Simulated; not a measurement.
# Co_Ga in GaN (F-43m), charge −2

Aim: the structure, spin and electronic states of Co_Ga in GaN (F-43m) with charge −2. The model is a cell of 54 host atoms with 1 Ga taken out and 1 Co put in.

Method: plane-wave PAW DFT, r2SCAN; relaxation and single points of a defect supercell at fixed charge in a uniform background.

## 1. Starting point

The cell holds 54 atoms: 26 Ga, 27 N and 1 Co. Its edges and angles: a = 9.542 Å, b = 9.542 Å, c = 9.542 Å, α = 60.0°, β = 60.0°, γ = 60.0°. It derives from GaN (space group F-43m). Nearest the centre at fractional (0.333, 0.667, 0.667): Co35 at 0.00 Å, N30 at 1.95 Å, N18 at 1.95 Å, N34 at 1.95 Å, N36 at 1.95 Å, Ga33 at 3.18 Å, Ga17 at 3.18 Å, Ga29 at 3.18 Å. The cell carries charge −2.

As a file:

```xyz
54
Lattice="0.0000 6.7473 6.7473 6.7473 0.0000 6.7473 6.7473 6.7473 0.0000" Properties=species:S:1:pos:R:3 pbc="T T T"
Ga    0.0000    0.0000    0.0000
N     1.1245    1.1245    1.1245
Ga    2.2491    2.2491    0.0000
N     3.3736    3.3736    1.1245
Ga    4.4982    4.4982    0.0000
N     5.6227    5.6227    1.1245
Ga    2.2491    0.0000    2.2491
N     3.3736    1.1245    3.3736
Ga    4.4982    2.2491    2.2491
N     5.6227    3.3736    3.3736
Ga    6.7473    4.4982    2.2491
N     7.8718    5.6227    3.3736
Ga    4.4982    0.0000    4.4982
N     5.6227    1.1245    5.6227
Ga    6.7473    2.2491    4.4982
N     7.8718    3.3736    5.6227
Ga    8.9964    4.4982    4.4982
N    10.1209    5.6227    5.6227
Ga    0.0000    2.2491    2.2491
N     1.1245    3.3736    3.3736
Ga    2.2491    4.4982    2.2491
N     3.3736    5.6227    3.3736
Ga    4.4982    6.7473    2.2491
N     5.6227    7.8718    3.3736
Ga    2.2491    2.2491    4.4982
N     3.3736    3.3736    5.6227
Ga    4.4982    4.4982    4.4982
N     5.6227    5.6227    5.6227
Ga    6.7473    6.7473    4.4982
N     7.8718    7.8718    5.6227
Ga    4.4982    2.2491    6.7473
N     5.6227    3.3736    7.8718
Ga    6.7473    4.4982    6.7473
N     7.8718    5.6227    7.8718
Co    8.9964    6.7473    6.7473
N    10.1209    7.8718    7.8718
Ga    0.0000    4.4982    4.4982
N     1.1245    5.6227    5.6227
Ga    2.2491    6.7473    4.4982
N     3.3736    7.8718    5.6227
Ga    4.4982    8.9964    4.4982
N     5.6227   10.1209    5.6227
Ga    2.2491    4.4982    6.7473
N     3.3736    5.6227    7.8718
Ga    4.4982    6.7473    6.7473
N     5.6227    7.8718    7.8718
Ga    6.7473    8.9964    6.7473
N     7.8718   10.1209    7.8718
Ga    4.4982    4.4982    8.9964
N     5.6227    5.6227   10.1209
Ga    6.7473    6.7473    8.9964
N     7.8718    7.8718   10.1209
Ga    8.9964    8.9964    8.9964
N    10.1209   10.1209   10.1209
```

The host's dielectric constants go in as inputs: 6.00 for the electrons alone, 10.56 with the ions, computed on the host (DFPT, PBEsol, on the r2SCAN cell), and a cell off the functional's own equilibrium shifts the ionic part.

The cell's shortest repeat is 9.5 Å.

## 2. Relaxation, r2SCAN

Random displacements of about 0.05 Å break the site symmetry at the start, so that the relaxation can reach a distorted minimum if there is one. Forces are taken on a 2×2×2 shifted mesh. The cell holds 2 electrons more than the neutral one, with a uniform background that keeps it neutral on the whole.

qm2.relax/input.yaml reads:

```yaml
crystal:
  lattice:
    - [0.0, 6.74729083, 6.74729083]
    - [6.74729083, 0.0, 6.74729083]
    - [6.74729083, 6.74729083, 0.0]
  atoms:
    - { symbol: Ga, position: [0.0, 0.0, 0.0] }
    - { symbol: "N", position: [0.08333333, 0.08333333, 0.08333333] }
    - { symbol: Ga, position: [0.0, 0.0, 0.33333333] }
    - { symbol: "N", position: [0.08333333, 0.08333333, 0.41666667] }
    - { symbol: Ga, position: [0.0, 0.0, 0.66666667] }
    - { symbol: "N", position: [0.08333333, 0.08333333, 0.75] }
    - { symbol: Ga, position: [0.0, 0.33333333, 0.0] }
    - { symbol: "N", position: [0.08333333, 0.41666667, 0.08333333] }
    - { symbol: Ga, position: [0.0, 0.33333333, 0.33333333] }
    - { symbol: "N", position: [0.08333333, 0.41666667, 0.41666667] }
    - { symbol: Ga, position: [0.0, 0.33333333, 0.66666667] }
    - { symbol: "N", position: [0.08333333, 0.41666667, 0.75] }
    - { symbol: Ga, position: [0.0, 0.66666667, 0.0] }
    - { symbol: "N", position: [0.08333333, 0.75, 0.08333333] }
    - { symbol: Ga, position: [0.0, 0.66666667, 0.33333333] }
    - { symbol: "N", position: [0.08333333, 0.75, 0.41666667] }
    - { symbol: Ga, position: [0.0, 0.66666667, 0.66666667] }
    - { symbol: "N", position: [0.08333333, 0.75, 0.75] }
    - { symbol: Ga, position: [0.33333333, 0.0, 0.0] }
    - { symbol: "N", position: [0.41666667, 0.08333333, 0.08333333] }
    - { symbol: Ga, position: [0.33333333, 0.0, 0.33333333] }
    - { symbol: "N", position: [0.41666667, 0.08333333, 0.41666667] }
    - { symbol: Ga, position: [0.33333333, 0.0, 0.66666667] }
    - { symbol: "N", position: [0.41666667, 0.08333333, 0.75] }
    - { symbol: Ga, position: [0.33333333, 0.33333333, 0.0] }
    - { symbol: "N", position: [0.41666667, 0.41666667, 0.08333333] }
    - { symbol: Ga, position: [0.33333333, 0.33333333, 0.33333333] }
    - { symbol: "N", position: [0.41666667, 0.41666667, 0.41666667] }
    - { symbol: Ga, position: [0.33333333, 0.33333333, 0.66666667] }
    - { symbol: "N", position: [0.41666667, 0.41666667, 0.75] }
    - { symbol: Ga, position: [0.33333333, 0.66666667, 0.0] }
    - { symbol: "N", position: [0.41666667, 0.75, 0.08333333] }
    - { symbol: Ga, position: [0.33333333, 0.66666667, 0.33333333] }
    - { symbol: "N", position: [0.41666667, 0.75, 0.41666667] }
    - { symbol: Co, position: [0.33333333, 0.66666667, 0.66666667] }
    - { symbol: "N", position: [0.41666667, 0.75, 0.75] }
    - { symbol: Ga, position: [0.66666667, 0.0, 0.0] }
    - { symbol: "N", position: [0.75, 0.08333333, 0.08333333] }
    - { symbol: Ga, position: [0.66666667, 0.0, 0.33333333] }
    - { symbol: "N", position: [0.75, 0.08333333, 0.41666667] }
    - { symbol: Ga, position: [0.66666667, 0.0, 0.66666667] }
    - { symbol: "N", position: [0.75, 0.08333333, 0.75] }
    - { symbol: Ga, position: [0.66666667, 0.33333333, 0.0] }
    - { symbol: "N", position: [0.75, 0.41666667, 0.08333333] }
    - { symbol: Ga, position: [0.66666667, 0.33333333, 0.33333333] }
    - { symbol: "N", position: [0.75, 0.41666667, 0.41666667] }
    - { symbol: Ga, position: [0.66666667, 0.33333333, 0.66666667] }
    - { symbol: "N", position: [0.75, 0.41666667, 0.75] }
    - { symbol: Ga, position: [0.66666667, 0.66666667, 0.0] }
    - { symbol: "N", position: [0.75, 0.75, 0.08333333] }
    - { symbol: Ga, position: [0.66666667, 0.66666667, 0.33333333] }
    - { symbol: "N", position: [0.75, 0.75, 0.41666667] }
    - { symbol: Ga, position: [0.66666667, 0.66666667, 0.66666667] }
    - { symbol: "N", position: [0.75, 0.75, 0.75] }
  host:
    repeats: [3, 3, 3]
    atoms:
      - { symbol: Ga, position: [0.0, 0.0, 0.0] }
      - { symbol: "N", position: [0.25, 0.25, 0.25] }
total_charge: -2
basis:
  ecutwfc: 500
  xc_grid: 2
hamiltonian:
  xc: r2scan
  pseudopotentials: { kind: paw, paw: { folder: soft_1 } }
kpoints:
  mp_grid: { grid: [2, 2, 2], shift: [0.5, 0.5, 0.5] }
scf:
  occupations: { method: fixed }
  max_iter: 80
output:
  forces: true
  charged_corrections:
    epsilon: 6.0
    static_epsilon: 10.56
    defect_position: [0.333333, 0.666667, 0.666667]
relax:
  f_tol: 0.02
  max_steps: 80
  random_displacement: { amplitude: 0.05, seed: 3024 }
checkpoint:
  write: "../qm2.relax.run"
  compress: false
  write_wavefunctions: true
  write_every: 100000
```

Started as:

```sh
$ dft run input.yaml --threads 4 --pin off --max-ram 15073MiB --backend cpu --events-out ev --progress --plain --runs-dir out
```

Numbers of over 12 decimals in the logs are rounded to 6 here.

The log of the run:

```text
[... repeated set-up lines and file paths are left out, and long positions are rounded to six places ...]
Engine: dft, aarch64-unknown-linux-gnu
Pseudopotentials: kind: paw
Pseudopotential: Ga, paw, valence charge 13, recommended cutoff 500 eV (meta_gga), soft_1/Ga.paw
Pseudopotential: N, paw, valence charge 5, recommended cutoff 500 eV (meta_gga), soft_1/N.paw
Pseudopotential: Co, paw, valence charge 17, recommended cutoff 500 eV (meta_gga), soft_1/Co.paw
Functional definition: r2SCAN
  parameter k0 = 0.174
  parameter k1 = 0.065
  parameter a1 = 4.9479
  exchange = r2scan_x(k0 = k0, k1 = k1, a1 = a1)
  correlation = r2scan_c
Crystal: 54 atoms, lattice volume = 614.353 Å³
Basis set: ecut = 500 eV, 15593 PW (Γ), exchange–correlation on 144×144×144 points (8 copies of the dense FFT grid, shifted against one another)
Bands: 300, of which v1, the nominal top of the filled ones, is band 246 counted from 1 (245 counted from 0)
Symmetry: 1 space group operations
k-points: 4 of 8 (time reversal used)
Non-local potential: Ga, projectors of the file, l = 0: 2, l = 1: 2, l = 2: 3, l = 3: 1
Non-local potential: N, projectors of the file, l = 0: 2, l = 1: 2, l = 2: 1
Non-local potential: Co, projectors of the file, l = 0: 3, l = 1: 2, l = 2: 3, l = 3: 1
PAW form: soft (Blöchl's): semilocal exchange-correlation on the pseudo side does not see the compensation charge
PAW frozen core: Ga, regenerated for the run's functional (the file was generated under x = pbe(κ = 0.804, μ = 0.219515), c = pbe(β = 0.066725))
PAW frozen core: N, regenerated for the run's functional (the file was generated under x = pbe(κ = 0.804, μ = 0.219515), c = pbe(β = 0.066725))
PAW frozen core: Co, regenerated for the run's functional (the file was generated under x = pbe(κ = 0.804, μ = 0.219515), c = pbe(β = 0.066725))
PAW one-centre angular grid: Ga, 590 points (default); XC on 160 Gauss nodes
PAW one-centre angular grid: N, 302 points (default); XC on 160 Gauss nodes
PAW one-centre angular grid: Co, 590 points (default); XC on 160 Gauss nodes
Initial density: superposition of atomic densities (chi_scale 0.1, normalization cell, long waves kept (reshape's long-wave potential 0.03 eV rms))
Initial wavefunctions: pseudopotential atomic-orbital guess
Functional: x = r2scan, c = r2scan; τ floored in thin density (d = 2e-4 eV/Å³)
SCF iter   1: F=—  HF=-114086.432503 eV  |F-HF|=—  |Δ(HF+E_count)|=         —  Δρ=1.23e-1  dr2=9.15e1  dr2_τ=7.62e0  ethr=3.10e-3  ⟨swp⟩=4.5  Hψ=3184  notcnv=0  defer=204
preconditioner: auto → Resta (q_TF=auto, 2.629 Å⁻¹)  ε∞=4.7  [insulator: Δε(μ)=0.031 eV  Ē_g=17.167 eV  n_scr=168 (ndim 8)  ℏωp=33.0 eV  f_vac=0.000  ε∞_Penn≈4.7]
SCF iter   2: F=—  HF=-114089.613539 eV  |F-HF|=—  |Δ(HF+E_count)|=    3.18e0  Δρ=2.72e-1  dr2=5.15e2  dr2_τ=3.78e0  ethr=3.10e-3  ⟨swp⟩=4.0  Hψ=2369  notcnv=0  defer=197  recentre
SCF iter   3: F=—  HF=-114082.317618 eV  |F-HF|=—  |Δ(HF+E_count)|=    7.30e0  Δρ=1.18e-1  dr2=8.48e1  dr2_τ=7.04e-1  ethr=3.10e-3  ⟨swp⟩=3.0  Hψ=2318  notcnv=0  defer=203
SCF iter   4: F=—  HF=-114076.701352 eV  |F-HF|=—  |Δ(HF+E_count)|=    5.62e0  Δρ=6.87e-2  dr2=3.17e1  dr2_τ=2.52e-1  ethr=3.10e-3  ⟨swp⟩=3.0  Hψ=2309  notcnv=0  defer=203
SCF iter   5: F=—  HF=-114074.448589 eV  |F-HF|=—  |Δ(HF+E_count)|=    2.25e0  Δρ=2.95e-2  dr2=5.89e0  dr2_τ=9.91e-2  ethr=3.10e-3  ⟨swp⟩=2.0  Hψ=1505  notcnv=0  defer=203
SCF iter   6: F=—  HF=-114074.314621 eV  |F-HF|=—  |Δ(HF+E_count)|=   1.34e-1  Δρ=2.42e-2  dr2=1.95e0  dr2_τ=8.22e-2  ethr=1.20e-3  ⟨swp⟩=2.0  Hψ=1339  notcnv=0  defer=205
SCF iter   7: F=—  HF=-114074.258076 eV  |F-HF|=—  |Δ(HF+E_count)|=   5.65e-2  Δρ=1.75e-2  dr2=1.60e0  dr2_τ=2.08e-2  ethr=3.96e-4  ⟨swp⟩=2.0  Hψ=1320  notcnv=0  defer=208
SCF iter   8: F=—  HF=-114074.213871 eV  |F-HF|=—  |Δ(HF+E_count)|=   4.42e-2  Δρ=1.00e-2  dr2=5.85e-1  dr2_τ=6.36e-3  ethr=3.25e-4  ⟨swp⟩=2.8  Hψ=1029  notcnv=0  defer=208
SCF iter   9: F=—  HF=-114074.205095 eV  |F-HF|=—  |Δ(HF+E_count)|=   8.78e-3  Δρ=2.99e-3  dr2=2.53e-2  dr2_τ=1.61e-3  ethr=1.19e-4  ⟨swp⟩=2.0  Hψ=1336  notcnv=0  defer=208
SCF iter  10: F=—  HF=-114074.204885 eV  |F-HF|=—  |Δ(HF+E_count)|=   2.10e-4  Δρ=1.32e-3  dr2=6.04e-3  dr2_τ=3.35e-4  ethr=5.14e-6  ⟨swp⟩=3.0  Hψ=1999  notcnv=0  defer=208
SCF iter  11: F=—  HF=-114074.204983 eV  |F-HF|=—  |Δ(HF+E_count)|=   9.80e-5  Δρ=6.53e-4  dr2=8.80e-4  dr2_τ=3.52e-5  ethr=1.23e-6  ⟨swp⟩=2.0  Hψ=1991  notcnv=0  defer=208
SCF iter  12: F=—  HF=-114074.205074 eV  |F-HF|=—  |Δ(HF+E_count)|=   9.12e-5  Δρ=4.49e-4  dr2=1.08e-3  dr2_τ=1.52e-5  ethr=1.79e-7  ⟨swp⟩=2.0  Hψ=1991  notcnv=0  defer=208
SCF iter  13: F=—  HF=-114074.205022 eV  |F-HF|=—  |Δ(HF+E_count)|=   5.23e-5  Δρ=1.56e-4  dr2=8.70e-5  dr2_τ=2.14e-6  ethr=1.79e-7  ⟨swp⟩=2.0  Hψ=1991  notcnv=0  defer=208
SCF iter  14: F=—  HF=-114074.205027 eV  |F-HF|=—  |Δ(HF+E_count)|=   5.55e-6  Δρ=8.76e-5  dr2=2.21e-5  dr2_τ=1.02e-6  ethr=1.77e-8  ⟨swp⟩=2.0  Hψ=1986  notcnv=0  defer=208
SCF iter  15: F=-114074.205024 eV  HF=-114074.205030 eV  |F-HF|=5.52e-6  |Δ(HF+E_count)|=   2.40e-6  Δρ=4.95e-5  dr2=8.37e-6  dr2_τ=3.24e-7  ethr=2.03e-9  ⟨swp⟩=4.0  Hψ=4168  notcnv=0
SCF 1 converged in 15 iterations: F = -114074.205024 eV  dr2 = 8.37e-6
  greatest PAW one-centre occupation: 1.002 electrons in one spin orbital (limit 2), on the Co atom at site 34 (counted from 0), in its partial waves of l = 1
relax step   1: F+E_penalty+E_count = -114074.20502431 eV  Δ(F+E_penalty+E_count) = +0.000e0 eV  max|allowed force component| = 1.742e0 eV/Å  Δτ_max = 0.0000 Å  (15 SCF iters, dr2 threshold 1.00e-5 eV, accepted)
[... the SCF cycles and remarks between the steps are left out from here to the last step ...]
relax step   2: F+E_penalty+E_count = -114075.32310277 eV  Δ(F+E_penalty+E_count) = -1.118e0 eV  max|allowed force component| = 9.333e-1 eV/Å  Δτ_max = 0.0604 Å  (10 SCF iters, dr2 threshold 1.00e-4 eV, accepted)
relax step   3: F+E_penalty+E_count = -114075.64780425 eV  Δ(F+E_penalty+E_count) = -3.247e-1 eV  max|allowed force component| = 6.883e-1 eV/Å  Δτ_max = 0.2000 Å  (11 SCF iters, dr2 threshold 5.44e-5 eV, accepted)
relax step   4: F+E_penalty+E_count = -114075.73610035 eV  Δ(F+E_penalty+E_count) = -8.830e-2 eV  max|allowed force component| = 3.394e-1 eV/Å  Δτ_max = 0.1973 Å  (15 SCF iters, dr2 threshold 1.00e-4 eV, accepted)
relax step   5: F+E_penalty+E_count = -114075.70312007 eV  Δ(F+E_penalty+E_count) = +3.298e-2 eV  max|allowed force component| = 4.766e-1 eV/Å  Δτ_max = 0.2000 Å  (10 SCF iters, dr2 threshold 2.80e-5 eV, rejected (line search))
relax step   6: F+E_penalty+E_count = -114075.77078905 eV  Δ(F+E_penalty+E_count) = -3.469e-2 eV  max|allowed force component| = 5.034e-2 eV/Å  Δτ_max = 0.0825 Å  (15 SCF iters, accepted)
relax step   7: F+E_penalty+E_count = -114075.77185785 eV  Δ(F+E_penalty+E_count) = -1.069e-3 eV  max|allowed force component| = 2.996e-2 eV/Å  Δτ_max = 0.0210 Å  (12 SCF iters, accepted)
relax step   8: F+E_penalty+E_count = -114075.77221940 eV  Δ(F+E_penalty+E_count) = -3.615e-4 eV  max|allowed force component| = 1.957e-2 eV/Å  Δτ_max = 0.0062 Å  (11 SCF iters, accepted)
relax step   9: F+E_penalty+E_count = -114075.77241486 eV  Δ(F+E_penalty+E_count) = -1.955e-4 eV  max|allowed force component| = 8.710e-3 eV/Å  Δτ_max = 0.0067 Å  (11 SCF iters, accepted)
SCF iter   1: F=—  HF=-114075.772187 eV  |F-HF|=—  |Δ(HF+E_count)|=         —  Δρ=4.66e-4  dr2=7.08e-4  dr2_τ=6.68e-4  ethr=3.09e-6  ⟨swp⟩=4.0  Hψ=1810  notcnv=0  defer=208
SCF iter   2: F=—  HF=-114075.772698 eV  |F-HF|=—  |Δ(HF+E_count)|=   5.11e-4  Δρ=8.88e-4  dr2=4.29e-3  dr2_τ=5.21e-5  ethr=1.44e-7  ⟨swp⟩=2.0  Hψ=2301  notcnv=0  defer=202
SCF iter   3: F=—  HF=-114075.772553 eV  |F-HF|=—  |Δ(HF+E_count)|=   1.45e-4  Δρ=5.01e-4  dr2=1.46e-3  dr2_τ=1.13e-5  ethr=1.44e-7  ⟨swp⟩=2.0  Hψ=1991  notcnv=0  defer=206
SCF iter   4: F=—  HF=-114075.772485 eV  |F-HF|=—  |Δ(HF+E_count)|=   6.79e-5  Δρ=1.37e-4  dr2=5.39e-5  dr2_τ=1.63e-6  ethr=1.44e-7  ⟨swp⟩=2.0  Hψ=1983  notcnv=0  defer=198
SCF iter   5: F=—  HF=-114075.772461 eV  |F-HF|=—  |Δ(HF+E_count)|=   2.38e-5  Δρ=4.89e-5  dr2=8.97e-6  dr2_τ=4.64e-7  ethr=1.10e-8  ⟨swp⟩=2.0  Hψ=1986  notcnv=0  defer=198
SCF iter   6: F=—  HF=-114075.772463 eV  |F-HF|=—  |Δ(HF+E_count)|=   2.17e-6  Δρ=3.33e-5  dr2=2.46e-6  dr2_τ=1.17e-7  ethr=1.82e-9  ⟨swp⟩=2.0  Hψ=1986  notcnv=0  defer=198
SCF iter   7: F=—  HF=-114075.772464 eV  |F-HF|=—  |Δ(HF+E_count)|=   5.29e-7  Δρ=1.39e-5  dr2=4.89e-7  dr2_τ=2.85e-8  ethr=4.99e-10  ⟨swp⟩=2.0  Hψ=1986  notcnv=0  defer=198
SCF iter   8: F=—  HF=-114075.772464 eV  |F-HF|=—  |Δ(HF+E_count)|=   2.94e-7  Δρ=6.42e-6  dr2=1.18e-7  dr2_τ=8.69e-9  ethr=9.94e-11  ⟨swp⟩=2.0  Hψ=1986  notcnv=0  defer=198
SCF iter   9: F=-114075.772464 eV  HF=-114075.772464 eV  |F-HF|=1.88e-8  |Δ(HF+E_count)|=   2.75e-8  Δρ=2.94e-6  dr2=3.41e-8  dr2_τ=2.47e-9  ethr=2.03e-11  ⟨swp⟩=4.8  Hψ=4171  notcnv=0
SCF 10 converged in 9 iterations: F = -114075.772464 eV  dr2 = 3.41e-8
relax step  10: F+E_penalty+E_count = -114075.77246382 eV  Δ(F+E_penalty+E_count) = -4.896e-5 eV  max|allowed force component| = 7.496e-3 eV/Å  Δτ_max = 0.0029 Å  (9 SCF iters, accepted)
NSCF: frozen V_eff on 4 k-points
the band table was solved once a step of the walk had ended and its energy, with any forces and stress, was formed, with the checks that follow a solve (4575 applications of the Hamiltonian). They found nothing against the state; [...]
iter 1 solved again at ethr=7.17e-12 eV; its pass at ethr=3.10e-3 eV (dr2=3.53e-8 eV) is discarded
SCF iter   1: F=—  HF=-114075.772464 eV  |F-HF|=—  |Δ(HF+E_count)|=         —  Δρ=2.94e-6  dr2=3.41e-8  dr2_τ=2.47e-9  ethr=7.17e-12  ⟨swp⟩=2.0  Hψ=3332  notcnv=0
SCF iter   2: F=—  HF=-114075.772464 eV  |F-HF|=—  |Δ(HF+E_count)|=   1.09e-8  Δρ=5.74e-6  dr2=2.00e-7  dr2_τ=1.72e-9  ethr=6.94e-12  ⟨swp⟩=4.0  Hψ=4166  notcnv=0  recentre
SCF iter   3: F=-114075.772464 eV  HF=-114075.772464 eV  |F-HF|=6.61e-8  |Δ(HF+E_count)|=   5.97e-9  Δρ=3.69e-6  dr2=7.70e-8  dr2_τ=7.76e-10  ethr=6.94e-12  ⟨swp⟩=2.0  Hψ=4186  notcnv=0
SCF 11 converged in 3 iterations: F = -114075.772464 eV  dr2 = 7.70e-8
NSCF: frozen V_eff on 4 k-points
the band table was solved once a step of the walk had ended and its energy, with any forces and stress, was formed, with the checks that follow a solve (3648 applications of the Hamiltonian). They found nothing against the state; [...]
SCF converged after 3 iterations
Free energy (F): -114075.772464 eV
Harris-Foulkes:  -114075.772464 eV  (|F-HF|=6.61e-8)
Internal energy: -114075.772464 eV  (E = F + TS)
E sigma→0 (E₀):  -114075.772464 eV
Fermi energy:    12.353369 eV
--- Per-component energies (eV) ---
  E_band       = -748.694485
  E_kinetic    = 6702.599793
  E_local      = -40499.031566  (includes V_loc(G=0)·N_el)
  E_nonlocal   = -896.669885
  E_hartree    = 24986.468504
  E_xc         = -3176.840902
  E_vxc        = -3879.770078  (∫ρ·V_xc dr)
  E_paw        = -57394.583608  (= ΣΔE_a)
  E_vpaw       = -12363.198232  (= ΣTr[D̂ρ^β])
  E_aug_tail   = 0.000390  (compensation charges beyond the density's cutoff)
  E_vtau       = 214.418761  (kinetic-family band-sum trace: ∫τ·v_τ [+ j·A + Jᵃ·Aᵃ] dr)
  E_ewald      = -43779.642036
  E_core_change = -18.073154  (= ΣΔE_core)
  E_smearing   = -0.000000  (= −TS)
  E_closure    = 0.000000  (closes the sum)
  E_deformation_potential = -36.198904  (in the stress; not in F)
  Σ components = -114075.772464   (vs F -114075.772464, Δ=0.00e0)
--- Forces (eV/Å), atoms counted from 1 ---
  atom   1  Ga    -0.00088698    -0.00033119    -0.00079920
  atom   2  N      0.00073829     0.00070033     0.00097245
  [... 14 atoms left out ...]
  atom  17  Ga    -0.00243298     0.00144291     0.00217441
  atom  18  N     -0.00575168     0.00216596     0.00181911
  [... 6 atoms left out ...]
  atom  25  Ga    -0.00054553    -0.00090549     0.00056641
  [... 3 atoms left out ...]
  atom  29  Ga     0.00178527    -0.00009220     0.00275350
  atom  30  N     -0.00216249    -0.00605570    -0.00753087
  [... 2 atoms left out ...]
  atom  33  Ga     0.00209089     0.00352848    -0.00065175
  atom  34  N      0.00561994    -0.00152022    -0.00366805
  atom  35  Co    -0.00238749     0.00076972    -0.00715902
  atom  36  N      0.00439793    -0.00649761     0.00636821
  [... 10 atoms left out ...]
  atom  47  Ga    -0.00062487     0.00076923     0.00192257
  [... 7 atoms left out ...]
  max |Σ_I F_I| component: 2.34e-3 eV/Å
--- Charged-cell corrections in eV (Makov–Payne, q = -2.000 e, ε = 10.560) ---
  F (periodic)     = -114075.772464  (uncorrected; the corrections below are reported, never added to it)
  E_corr1          = +0.926584  (monopole, q²α_M/2εL)
  F Makov-Payne    = -114074.845880  (F + E_corr1; no measured alignment; for a localised charge, not one spread in a band: unchecked)
  no potential alignment in this run, which stands beside a crystal: run the host's input off dft write-host-input, and read the two finished runs by dft place-levels (neither reads a slab, a wire or a sheet, whose cell leaves a vacuum)
--- Band table (eV) ---
  k-point 0: bands = ["-85.6991", "-47.7616", "-47.7172", "-47.4305", [... 292 left out ...] "18.6925", "18.9304", "18.9626", "19.6363"]
  k-point 1: bands = ["-85.6991", "-47.7616", "-47.7172", "-47.4305", [... 292 left out ...] "18.5193", "18.5537", "19.1128", "19.3122"]
  [... further k-points left out ...]
--- Relaxed structure (10 steps of the walk, 9 accepted, 0 SCFs on fresh bases) ---
  F+E_penalty+E_count = -114075.77246382 eV   max|allowed force component| = 7.496e-3 eV/Å
  atoms:
    - { symbol: Ga, position: [0.000552, -0.000339, -0.000203] }
    - { symbol: N, position: [0.083684, 0.083362, 0.083405] }
    [... 14 atoms left out ...]
    - { symbol: Ga, position: [0.004051, 0.667859, 0.667832] }
    - { symbol: N, position: [0.085039, 0.749722, 0.749546] }
    [... 6 atoms left out ...]
    - { symbol: Ga, position: [0.334819, 0.336360, -0.006234] }
    [... 3 atoms left out ...]
    - { symbol: Ga, position: [0.334239, 0.335610, 0.666408] }
    - { symbol: N, position: [0.417450, 0.413979, 0.747857] }
    [... 2 atoms left out ...]
    - { symbol: Ga, position: [0.334029, 0.666242, 0.335403] }
    - { symbol: N, position: [0.417318, 0.747903, 0.413133] }
    - { symbol: Co, position: [0.348923, 0.668265, 0.666890] }
    - { symbol: N, position: [0.420029, 0.756782, 0.757648] }
    [... 10 atoms left out ...]
    - { symbol: Ga, position: [0.662454, 0.336519, 0.666726] }
    [... 7 atoms left out ...]
```

Run time: 14 min. Hardware: 4 threads of Arm Neoverse V1, shared host; peak memory 5.3 GiB.

(Continued in part 2 of 2.)

[Logs are printed without paths, hosts, clocks, repeated set-up lines and the standing remarks that a program may print on its own settings, such as how far it seeks lower states.]

[Hosts, paths, dates, database ids (printed as entryN), source tags and the programs' standing remarks are cut or masked in the printed files.]

[A defect's name tells the site on which it was built; relaxed atoms can leave that site.]

[For some hosts the program warned that the k-mesh of the response run may be too coarse for force constants and the static dielectric constant; such warnings are not shown here.]
